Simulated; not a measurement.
# CaIrO3: parallel and opposed starts

Aim: find out whether CaIrO3 carries moments, and which collinear order costs least.

Program: an electronic-structure code. Level of theory: PBE with U = 2 eV on Ir d; plane-wave spin-polarised DFT, collinear, default PAW files, self-consistent single point. Results are calculated unless marked as measured.

Report form: the programs' logs are mostly left out.

## Step 1: Set-up

The structure is orthorhombic, space group Cmcm (No. 63). The conventional cell has a = 3.147 Å, b = 9.869 Å, c = 7.302 Å, α = 90.00°, β = 90.00°, γ = 90.00°. Nearest to Ca lie 8 O at 2.33 to 2.51 Å. Ir has 6 O at 1.97 to 2.05 Å nearest. Nearest to O lie 2 Ir at 1.97 Å and 2 Ca at 2.33 Å. O has 2 Ir at 2.05 Å and 3 Ca at 2.46 to 2.51 Å nearest. Farther neighbours and most contacts between anions are not listed.

## Step 2: Order 1, typed as ferro ++

The first start has every moment pointing the same way.

Input file input.yaml:

```yaml
crystal:
  lattice:
    - [1.5733, -4.9345, 0.0]
    - [1.5733, 4.9345, 0.0]
    - [0.0, 0.0, 7.3019]
  atoms:
    - { symbol: Ca, position: [0.2498, 0.7502, 0.25] }
    - { symbol: Ca, position: [0.7502, 0.2498, 0.75] }
    - { symbol: Ir, position: [0.0, 0.0, 0.0], spin: 1.0 }
    - { symbol: Ir, position: [0.0, 0.0, 0.5], spin: 1.0 }
    - { symbol: O, position: [0.9244, 0.0756, 0.25] }
    - { symbol: O, position: [0.0756, 0.9244, 0.75] }
    - { symbol: O, position: [0.6276, 0.3724, 0.4495] }
    - { symbol: O, position: [0.3724, 0.6276, 0.9495] }
    - { symbol: O, position: [0.3724, 0.6276, 0.5505] }
    - { symbol: O, position: [0.6276, 0.3724, 0.0505] }
magnetization:
  spin_polarized: true
kpoints:
  mp_grid: { grid: [8, 8, 4] }
hamiltonian:
  xc: pbe
  hubbard: { sites: [{ species: Ir, l: d, u_eff: 2.0 }] }
scf:
  occupations: { method: fermi_dirac, width: 0.02 }
checkpoint:
  write: ground.run
  compress: false
  write_wavefunctions: false
  write_every: 100000
```

On the command line:

```console
$ dft run input.yaml --threads 8 --pin off --max-ram 15360MiB --backend cpu --events-out ev --progress --plain --runs-dir out
```

Wall time 8.2 s (8 threads of Intel Xeon 6975P-C (Granite Rapids), shared host); peak memory 1.2 GiB; 57 s of CPU time.

Site moment by atom:

| atom | site moment (μB) |
| --- | --- |
| Ca1 | 0.006 |
| Ca2 | 0.006 |
| Ir3 | 0.423 |
| Ir4 | 0.423 |
| O5 | 0.168 |
| O6 | 0.168 |
| O7 | 0.090 |
| O8 | 0.090 |
| O9 | 0.090 |
| O10 | 0.090 |

The run ends ferromagnetic, with moments up to 0.423 μB.

## Step 3: Order 2, typed as antiferro +−

Opposed moments come next; the k mesh has the same density, so that energies compare.

To compare like with like, the orbital state of the lowest run so far is carried over.

input.yaml: that of step 2 with these lines changed.

```diff
@@ -9,3 +9,3 @@
     - { symbol: Ir, position: [0.0, 0.0, 0.0], spin: 1.0 }
-    - { symbol: Ir, position: [0.0, 0.0, 0.5], spin: 1.0 }
+    - { symbol: Ir, position: [0.0, 0.0, 0.5], spin: -1.0 }
     - { symbol: O, position: [0.9244, 0.0756, 0.25] }
@@ -22,5 +22,38 @@
   xc: pbe
-  hubbard: { sites: [{ species: Ir, l: d, u_eff: 2.0 }] }
+  hubbard:
+    occupation_matrices:
+      a2_more:
+        matrix:
+          - [0.6091, 0.0, 0.2266, 0.0722, 0.0]
+          - [0.0, 0.9473, 0.0, 0.0, -0.1552]
+          - [0.2266, 0.0, 0.8428, -0.04, 0.0]
+          - [0.0722, 0.0, -0.04, 0.9682, 0.0]
+          - [0.0, -0.1552, 0.0, 0.0, 0.4823]
+      a2_less:
+        matrix:
+          - [0.5724, 0.0, 0.1806, 0.0489, 0.0]
+          - [0.0, 0.5618, 0.0, 0.0, -0.0371]
+          - [0.1806, 0.0, 0.7668, -0.074, 0.0]
+          - [0.0489, 0.0, -0.074, 0.9476, 0.0]
+          - [0.0, -0.0371, 0.0, 0.0, 0.4303]
+      a3_more:
+        matrix:
+          - [0.6091, 0.0, -0.2266, 0.0722, 0.0]
+          - [0.0, 0.9473, 0.0, 0.0, 0.1552]
+          - [-0.2266, 0.0, 0.8428, 0.04, 0.0]
+          - [0.0722, 0.0, 0.04, 0.9682, 0.0]
+          - [0.0, 0.1552, 0.0, 0.0, 0.4823]
+      a3_less:
+        matrix:
+          - [0.5724, 0.0, -0.1806, 0.0489, 0.0]
+          - [0.0, 0.5618, 0.0, 0.0, 0.0371]
+          - [-0.1806, 0.0, 0.7668, 0.074, 0.0]
+          - [0.0489, 0.0, 0.074, 0.9476, 0.0]
+          - [0.0, 0.0371, 0.0, 0.0, 0.4303]
+    sites:
+      - { site: 2, l: d, u_eff: 2.0, starting_ns: [{ spin: up, occupation_matrix: a2_more }, { spin: down, occupation_matrix: a2_less }] }
+      - { site: 3, l: d, u_eff: 2.0, starting_ns: [{ spin: up, occupation_matrix: a3_less }, { spin: down, occupation_matrix: a3_more }] }
 scf:
   occupations: { method: fermi_dirac, width: 0.02 }
+  lower_state_search: "off"
 checkpoint:
```

Elapsed: 8.7 s, on 8 threads; peak memory 1.2 GiB.

Site moment by atom:

```
atom  site moment (μB)
 Ca1             0.000
 Ca2             0.000
 Ir3             0.368
 Ir4            -0.368
  O5             0.000
  O6             0.000
  O7            -0.066
  O8             0.066
  O9            -0.066
 O10             0.066
```

The run ends antiferromagnetic, with moments up to 0.368 μB, 1.20 meV an atom below the first run in free energy.

## Step 4: Order 3, typed as antiferro q=(1/2,1/2,0) +−−+

Wavevectors q are in fractions of the reciprocal vectors of the first cell as typed.

The shells start from the occupation matrices of the lowest run so far, in the hope that the orders share one orbital state.

The cell is doubled to 20 atoms to hold this order.

Input file input.yaml:

```yaml
crystal:
  lattice:
    - [3.1466, -9.869, 0.0]
    - [3.1466, 0.0, 0.0]
    - [0.0, 0.0, 7.3019]
  atoms:
    - { symbol: Ca, position: [0.7498, 0.7502, 0.25] }
    - { symbol: Ca, position: [0.2498, 0.7502, 0.25] }
    - { symbol: Ca, position: [0.2502, 0.2498, 0.75] }
    - { symbol: Ca, position: [0.7502, 0.2498, 0.75] }
    - { symbol: Ir, position: [0.0, 0.0, 0.0], spin: 1.0 }
    - { symbol: Ir, position: [0.5, 0.0, 0.0], spin: -1.0 }
    - { symbol: Ir, position: [0.0, 0.0, 0.5], spin: -1.0 }
    - { symbol: Ir, position: [0.5, 0.0, 0.5], spin: 1.0 }
    - { symbol: O, position: [0.4244, 0.0756, 0.25] }
    - { symbol: O, position: [0.9244, 0.0756, 0.25] }
    - { symbol: O, position: [0.5756, 0.9244, 0.75] }
    - { symbol: O, position: [0.0756, 0.9244, 0.75] }
    - { symbol: O, position: [0.1276, 0.3724, 0.4495] }
    - { symbol: O, position: [0.6276, 0.3724, 0.4495] }
    - { symbol: O, position: [0.8724, 0.6276, 0.9495] }
    - { symbol: O, position: [0.3724, 0.6276, 0.9495] }
    - { symbol: O, position: [0.8724, 0.6276, 0.5505] }
    - { symbol: O, position: [0.3724, 0.6276, 0.5505] }
    - { symbol: O, position: [0.1276, 0.3724, 0.0505] }
    - { symbol: O, position: [0.6276, 0.3724, 0.0505] }
magnetization:
  spin_polarized: true
kpoints:
  mp_grid: { grid: [4, 8, 4] }
hamiltonian:
  xc: pbe
  hubbard:
    occupation_matrices:
      a2_more:
        matrix:
          - [0.6148, 0.0, 0.2261, 0.0685, 0.0]
          - [0.0, 0.9087, 0.0, 0.0, -0.1419]
          - [0.2261, 0.0, 0.8406, -0.0392, 0.0]
          - [0.0685, 0.0, -0.0392, 0.9682, 0.0]
          - [0.0, -0.1419, 0.0, 0.0, 0.4818]
      a2_less:
        matrix:
          - [0.5892, 0.0, 0.2123, 0.0583, 0.0]
          - [0.0, 0.5153, 0.0, 0.0, -0.0204]
          - [0.2123, 0.0, 0.8103, -0.0479, 0.0]
          - [0.0583, 0.0, -0.0479, 0.9633, 0.0]
          - [0.0, -0.0204, 0.0, 0.0, 0.4294]
      a3_more:
        matrix:
          - [0.6148, 0.0, -0.2261, 0.0685, 0.0]
          - [0.0, 0.9087, 0.0, 0.0, 0.1419]
          - [-0.2261, 0.0, 0.8406, 0.0392, 0.0]
          - [0.0685, 0.0, 0.0392, 0.9682, 0.0]
          - [0.0, 0.1419, 0.0, 0.0, 0.4818]
      a3_less:
        matrix:
          - [0.5892, 0.0, -0.2123, 0.0583, 0.0]
          - [0.0, 0.5153, 0.0, 0.0, 0.0204]
          - [-0.2123, 0.0, 0.8103, 0.0479, 0.0]
          - [0.0583, 0.0, 0.0479, 0.9633, 0.0]
          - [0.0, 0.0204, 0.0, 0.0, 0.4294]
    sites:
      - { site: 4, l: d, u_eff: 2.0, starting_ns: [{ spin: up, occupation_matrix: a2_more }, { spin: down, occupation_matrix: a2_less }] }
      - { site: 5, l: d, u_eff: 2.0, starting_ns: [{ spin: up, occupation_matrix: a2_less }, { spin: down, occupation_matrix: a2_more }] }
      - { site: 6, l: d, u_eff: 2.0, starting_ns: [{ spin: up, occupation_matrix: a3_less }, { spin: down, occupation_matrix: a3_more }] }
      - { site: 7, l: d, u_eff: 2.0, starting_ns: [{ spin: up, occupation_matrix: a3_more }, { spin: down, occupation_matrix: a3_less }] }
scf:
  occupations: { method: fermi_dirac, width: 0.02 }
  lower_state_search: "off"
checkpoint:
  write: ground.run
  compress: false
  write_wavefunctions: false
  write_every: 100000
```

Elapsed: 9.7 s, on 8 threads; peak memory 2.3 GiB; 69 s of CPU time.

Site moment by atom:

| atom | site moment (μB) |
| --- | --- |
| Ca1 | 0.000 |
| Ca2 | 0.000 |
| Ca3 | 0.000 |
| Ca4 | 0.000 |
| Ir5 | 0.367 |
| Ir6 | -0.367 |
| Ir7 | -0.367 |
| Ir8 | 0.367 |
| O9 | 0.000 |
| O10 | 0.000 |
| O11 | 0.000 |
| O12 | 0.000 |
| O13 | -0.066 |
| O14 | 0.066 |
| O15 | 0.066 |
| O16 | -0.066 |
| O17 | -0.066 |
| O18 | 0.066 |
| O19 | 0.066 |
| O20 | -0.066 |

The run ends antiferromagnetic, with moments up to 0.367 μB, 1.10 meV an atom below the first run in free energy.

## Step 5: Run 4 (antiferro q=(0,1/2,0) +−−+)

The density is converged from the given moments; the state reached depends on that start.

To compare like with like, the orbital state of the lowest run so far is carried over.

This order needs a doubled cell of 20 atoms.

This run holds the same structure in another cell (a 10.358 → 5.179 Å, b 3.147 → 10.358 Å, γ 72.3 → 144.6°).

input.yaml, the sections that differ from step 4:

```yaml
crystal:
  lattice:
    - [1.5733, -4.9345, 0.0]
    - [3.1466, 9.869, 0.0]
    - [0.0, 0.0, 7.3019]
  atoms:
    - { symbol: Ca, position: [0.2498, 0.3751, 0.25] }
    - { symbol: Ca, position: [0.2498, 0.8751, 0.25] }
    - { symbol: Ca, position: [0.7502, 0.1249, 0.75] }
    - { symbol: Ca, position: [0.7502, 0.6249, 0.75] }
    - { symbol: Ir, position: [0.0, 0.0, 0.0], spin: 1.0 }
    - { symbol: Ir, position: [0.0, 0.5, 0.0], spin: -1.0 }
    - { symbol: Ir, position: [0.0, 0.0, 0.5], spin: -1.0 }
    - { symbol: Ir, position: [0.0, 0.5, 0.5], spin: 1.0 }
    - { symbol: O, position: [0.9244, 0.0378, 0.25] }
    - { symbol: O, position: [0.9244, 0.5378, 0.25] }
    - { symbol: O, position: [0.0756, 0.4622, 0.75] }
    - { symbol: O, position: [0.0756, 0.9622, 0.75] }
    - { symbol: O, position: [0.6276, 0.1862, 0.4495] }
    - { symbol: O, position: [0.6276, 0.6862, 0.4495] }
    - { symbol: O, position: [0.3724, 0.3138, 0.9495] }
    - { symbol: O, position: [0.3724, 0.8138, 0.9495] }
    - { symbol: O, position: [0.3724, 0.3138, 0.5505] }
    - { symbol: O, position: [0.3724, 0.8138, 0.5505] }
    - { symbol: O, position: [0.6276, 0.1862, 0.0505] }
    - { symbol: O, position: [0.6276, 0.6862, 0.0505] }
kpoints:
  mp_grid: { grid: [8, 4, 4] }
# magnetization, hamiltonian, scf, checkpoint: as in step 4
```

Run time: 17 s. Hardware: 8 threads; peak memory 2.8 GiB.

The run ends antiferromagnetic, with moments up to 0.395 μB, 3.79 meV an atom below the first run in free energy.

## Step 6: Order 5, typed as antiferro q=(0,0,1/2) +−+−

A self-consistent run from these starting moments shows which magnetic state they lead to.

To compare like with like, the orbital state of the lowest run so far is carried over.

This order needs a doubled cell of 20 atoms.

This run holds the same structure in another cell (b 10.358 → 5.179 Å, c 7.302 → 14.604 Å).

Input file input.yaml:

```yaml
crystal:
  lattice:
    - [1.5733, -4.9345, 0.0]
    - [1.5733, 4.9345, 0.0]
    - [0.0, 0.0, 14.6038]
  atoms:
    - { symbol: Ca, position: [0.2498, 0.7502, 0.125] }
    - { symbol: Ca, position: [0.2498, 0.7502, 0.625] }
    - { symbol: Ca, position: [0.7502, 0.2498, 0.375] }
    - { symbol: Ca, position: [0.7502, 0.2498, 0.875] }
    - { symbol: Ir, position: [0.0, 0.0, 0.0], spin: 1.0 }
    - { symbol: Ir, position: [0.0, 0.0, 0.5], spin: -1.0 }
    - { symbol: Ir, position: [0.0, 0.0, 0.25], spin: 1.0 }
    - { symbol: Ir, position: [0.0, 0.0, 0.75], spin: -1.0 }
    - { symbol: O, position: [0.9244, 0.0756, 0.125] }
    - { symbol: O, position: [0.9244, 0.0756, 0.625] }
    - { symbol: O, position: [0.0756, 0.9244, 0.375] }
    - { symbol: O, position: [0.0756, 0.9244, 0.875] }
    - { symbol: O, position: [0.6276, 0.3724, 0.22475] }
    - { symbol: O, position: [0.6276, 0.3724, 0.72475] }
    - { symbol: O, position: [0.3724, 0.6276, 0.47475] }
    - { symbol: O, position: [0.3724, 0.6276, 0.97475] }
    - { symbol: O, position: [0.3724, 0.6276, 0.27525] }
    - { symbol: O, position: [0.3724, 0.6276, 0.77525] }
    - { symbol: O, position: [0.6276, 0.3724, 0.02525] }
    - { symbol: O, position: [0.6276, 0.3724, 0.52525] }
magnetization:
  spin_polarized: true
kpoints:
  mp_grid: { grid: [8, 8, 2] }
hamiltonian:
  xc: pbe
  hubbard:
    occupation_matrices:
      a2_more:
        matrix:
          - [0.6182, 0.0001, 0.2245, 0.0654, 0.0]
          - [0.0001, 0.9131, 0.0001, 0.0, -0.1409]
          - [0.2245, 0.0001, 0.8417, -0.037, 0.0002]
          - [0.0654, 0.0, -0.037, 0.9713, -0.0001]
          - [0.0, -0.1409, 0.0002, -0.0001, 0.4852]
      a2_less:
        matrix:
          - [0.6039, -0.0003, 0.2312, 0.0633, 0.0001]
          - [-0.0003, 0.4488, -0.0003, -0.0004, -0.0005]
          - [0.2312, -0.0003, 0.8354, -0.0351, -0.0001]
          - [0.0633, -0.0004, -0.0351, 0.9679, 0.0002]
          - [0.0001, -0.0005, -0.0001, 0.0002, 0.4229]
      a3_more:
        matrix:
          - [0.6182, -0.0001, -0.2245, 0.0654, 0.0]
          - [-0.0001, 0.9131, 0.0001, 0.0, 0.1409]
          - [-0.2245, 0.0001, 0.8417, 0.037, -0.0002]
          - [0.0654, 0.0, 0.037, 0.9713, -0.0001]
          - [0.0, 0.1409, -0.0002, -0.0001, 0.4852]
      a3_less:
        matrix:
          - [0.6039, 0.0003, -0.2312, 0.0633, 0.0001]
          - [0.0003, 0.4488, -0.0003, 0.0004, 0.0005]
          - [-0.2312, -0.0003, 0.8354, 0.0351, 0.0001]
          - [0.0633, 0.0004, 0.0351, 0.9679, 0.0002]
          - [0.0001, 0.0005, 0.0001, 0.0002, 0.4229]
    sites:
      - { site: 4, l: d, u_eff: 2.0, starting_ns: [{ spin: up, occupation_matrix: a2_more }, { spin: down, occupation_matrix: a2_less }] }
      - { site: 5, l: d, u_eff: 2.0, starting_ns: [{ spin: up, occupation_matrix: a2_less }, { spin: down, occupation_matrix: a2_more }] }
      - { site: 6, l: d, u_eff: 2.0, starting_ns: [{ spin: up, occupation_matrix: a3_more }, { spin: down, occupation_matrix: a3_less }] }
      - { site: 7, l: d, u_eff: 2.0, starting_ns: [{ spin: up, occupation_matrix: a3_less }, { spin: down, occupation_matrix: a3_more }] }
scf:
  occupations: { method: fermi_dirac, width: 0.02 }
  lower_state_search: "off"
checkpoint:
  write: ground.run
  compress: false
  write_wavefunctions: false
  write_every: 100000
```

It took 26 s on 8 threads; peak memory 2.9 GiB.

The run ends antiferromagnetic, with moments up to 0.385 μB, 1.69 meV an atom below the first run in free energy.

## Step 7: Run 6 (antiferro +−)

An open shell under U can end in several orbital states, so this order is run again from the occupation matrices of the lowest run so far.

Input file input.yaml:

```yaml
crystal:
  lattice:
    - [1.5733, -4.9345, 0.0]
    - [1.5733, 4.9345, 0.0]
    - [0.0, 0.0, 7.3019]
  atoms:
    - { symbol: Ca, position: [0.2498, 0.7502, 0.25] }
    - { symbol: Ca, position: [0.7502, 0.2498, 0.75] }
    - { symbol: Ir, position: [0.0, 0.0, 0.0], spin: 1.0 }
    - { symbol: Ir, position: [0.0, 0.0, 0.5], spin: -1.0 }
    - { symbol: O, position: [0.9244, 0.0756, 0.25] }
    - { symbol: O, position: [0.0756, 0.9244, 0.75] }
    - { symbol: O, position: [0.6276, 0.3724, 0.4495] }
    - { symbol: O, position: [0.3724, 0.6276, 0.9495] }
    - { symbol: O, position: [0.3724, 0.6276, 0.5505] }
    - { symbol: O, position: [0.6276, 0.3724, 0.0505] }
magnetization:
  spin_polarized: true
kpoints:
  mp_grid: { grid: [8, 8, 4] }
hamiltonian:
  xc: pbe
  hubbard:
    occupation_matrices:
      a2_more:
        matrix:
          - [0.6182, 0.0001, 0.2245, 0.0654, 0.0]
          - [0.0001, 0.9131, 0.0001, 0.0, -0.1409]
          - [0.2245, 0.0001, 0.8417, -0.037, 0.0002]
          - [0.0654, 0.0, -0.037, 0.9713, -0.0001]
          - [0.0, -0.1409, 0.0002, -0.0001, 0.4852]
      a2_less:
        matrix:
          - [0.6039, -0.0003, 0.2312, 0.0633, 0.0001]
          - [-0.0003, 0.4488, -0.0003, -0.0004, -0.0005]
          - [0.2312, -0.0003, 0.8354, -0.0351, -0.0001]
          - [0.0633, -0.0004, -0.0351, 0.9679, 0.0002]
          - [0.0001, -0.0005, -0.0001, 0.0002, 0.4229]
      a3_more:
        matrix:
          - [0.6182, -0.0001, -0.2245, 0.0654, 0.0]
          - [-0.0001, 0.9131, 0.0001, 0.0, 0.1409]
          - [-0.2245, 0.0001, 0.8417, 0.037, -0.0002]
          - [0.0654, 0.0, 0.037, 0.9713, -0.0001]
          - [0.0, 0.1409, -0.0002, -0.0001, 0.4852]
      a3_less:
        matrix:
          - [0.6039, 0.0003, -0.2312, 0.0633, 0.0001]
          - [0.0003, 0.4488, -0.0003, 0.0004, 0.0005]
          - [-0.2312, -0.0003, 0.8354, 0.0351, 0.0001]
          - [0.0633, 0.0004, 0.0351, 0.9679, 0.0002]
          - [0.0001, 0.0005, 0.0001, 0.0002, 0.4229]
    sites:
      - { site: 2, l: d, u_eff: 2.0, starting_ns: [{ spin: up, occupation_matrix: a2_more }, { spin: down, occupation_matrix: a2_less }] }
      - { site: 3, l: d, u_eff: 2.0, starting_ns: [{ spin: up, occupation_matrix: a3_less }, { spin: down, occupation_matrix: a3_more }] }
scf:
  occupations: { method: fermi_dirac, width: 0.02 }
  lower_state_search: "off"
checkpoint:
  write: ground.run
  compress: false
  write_wavefunctions: false
  write_every: 100000
```

The job ended after 17 s (8 threads; peak memory 1.7 GiB).

The run ends antiferromagnetic, with moments up to 0.368 μB, 1.20 meV an atom below the first run in free energy.

It ends on the same state as the earlier run of this order.

(Part 1 of 2 ends here.)

[Logs and program files are shortened in this print: banners, set-up blocks, solver, clock and traceback lines can be left out without a mark of their own.]

[Logs are printed without paths, hosts, clocks, repeated set-up lines and the standing remarks that a program may print on its own settings, such as how far it seeks lower states.]

[Hosts, paths, dates, database ids (printed as entryN), source tags and the programs' standing remarks are cut or masked in the printed files.]

[Where a cell is said to come from a database of computed structures, the database is the Materials Project.]
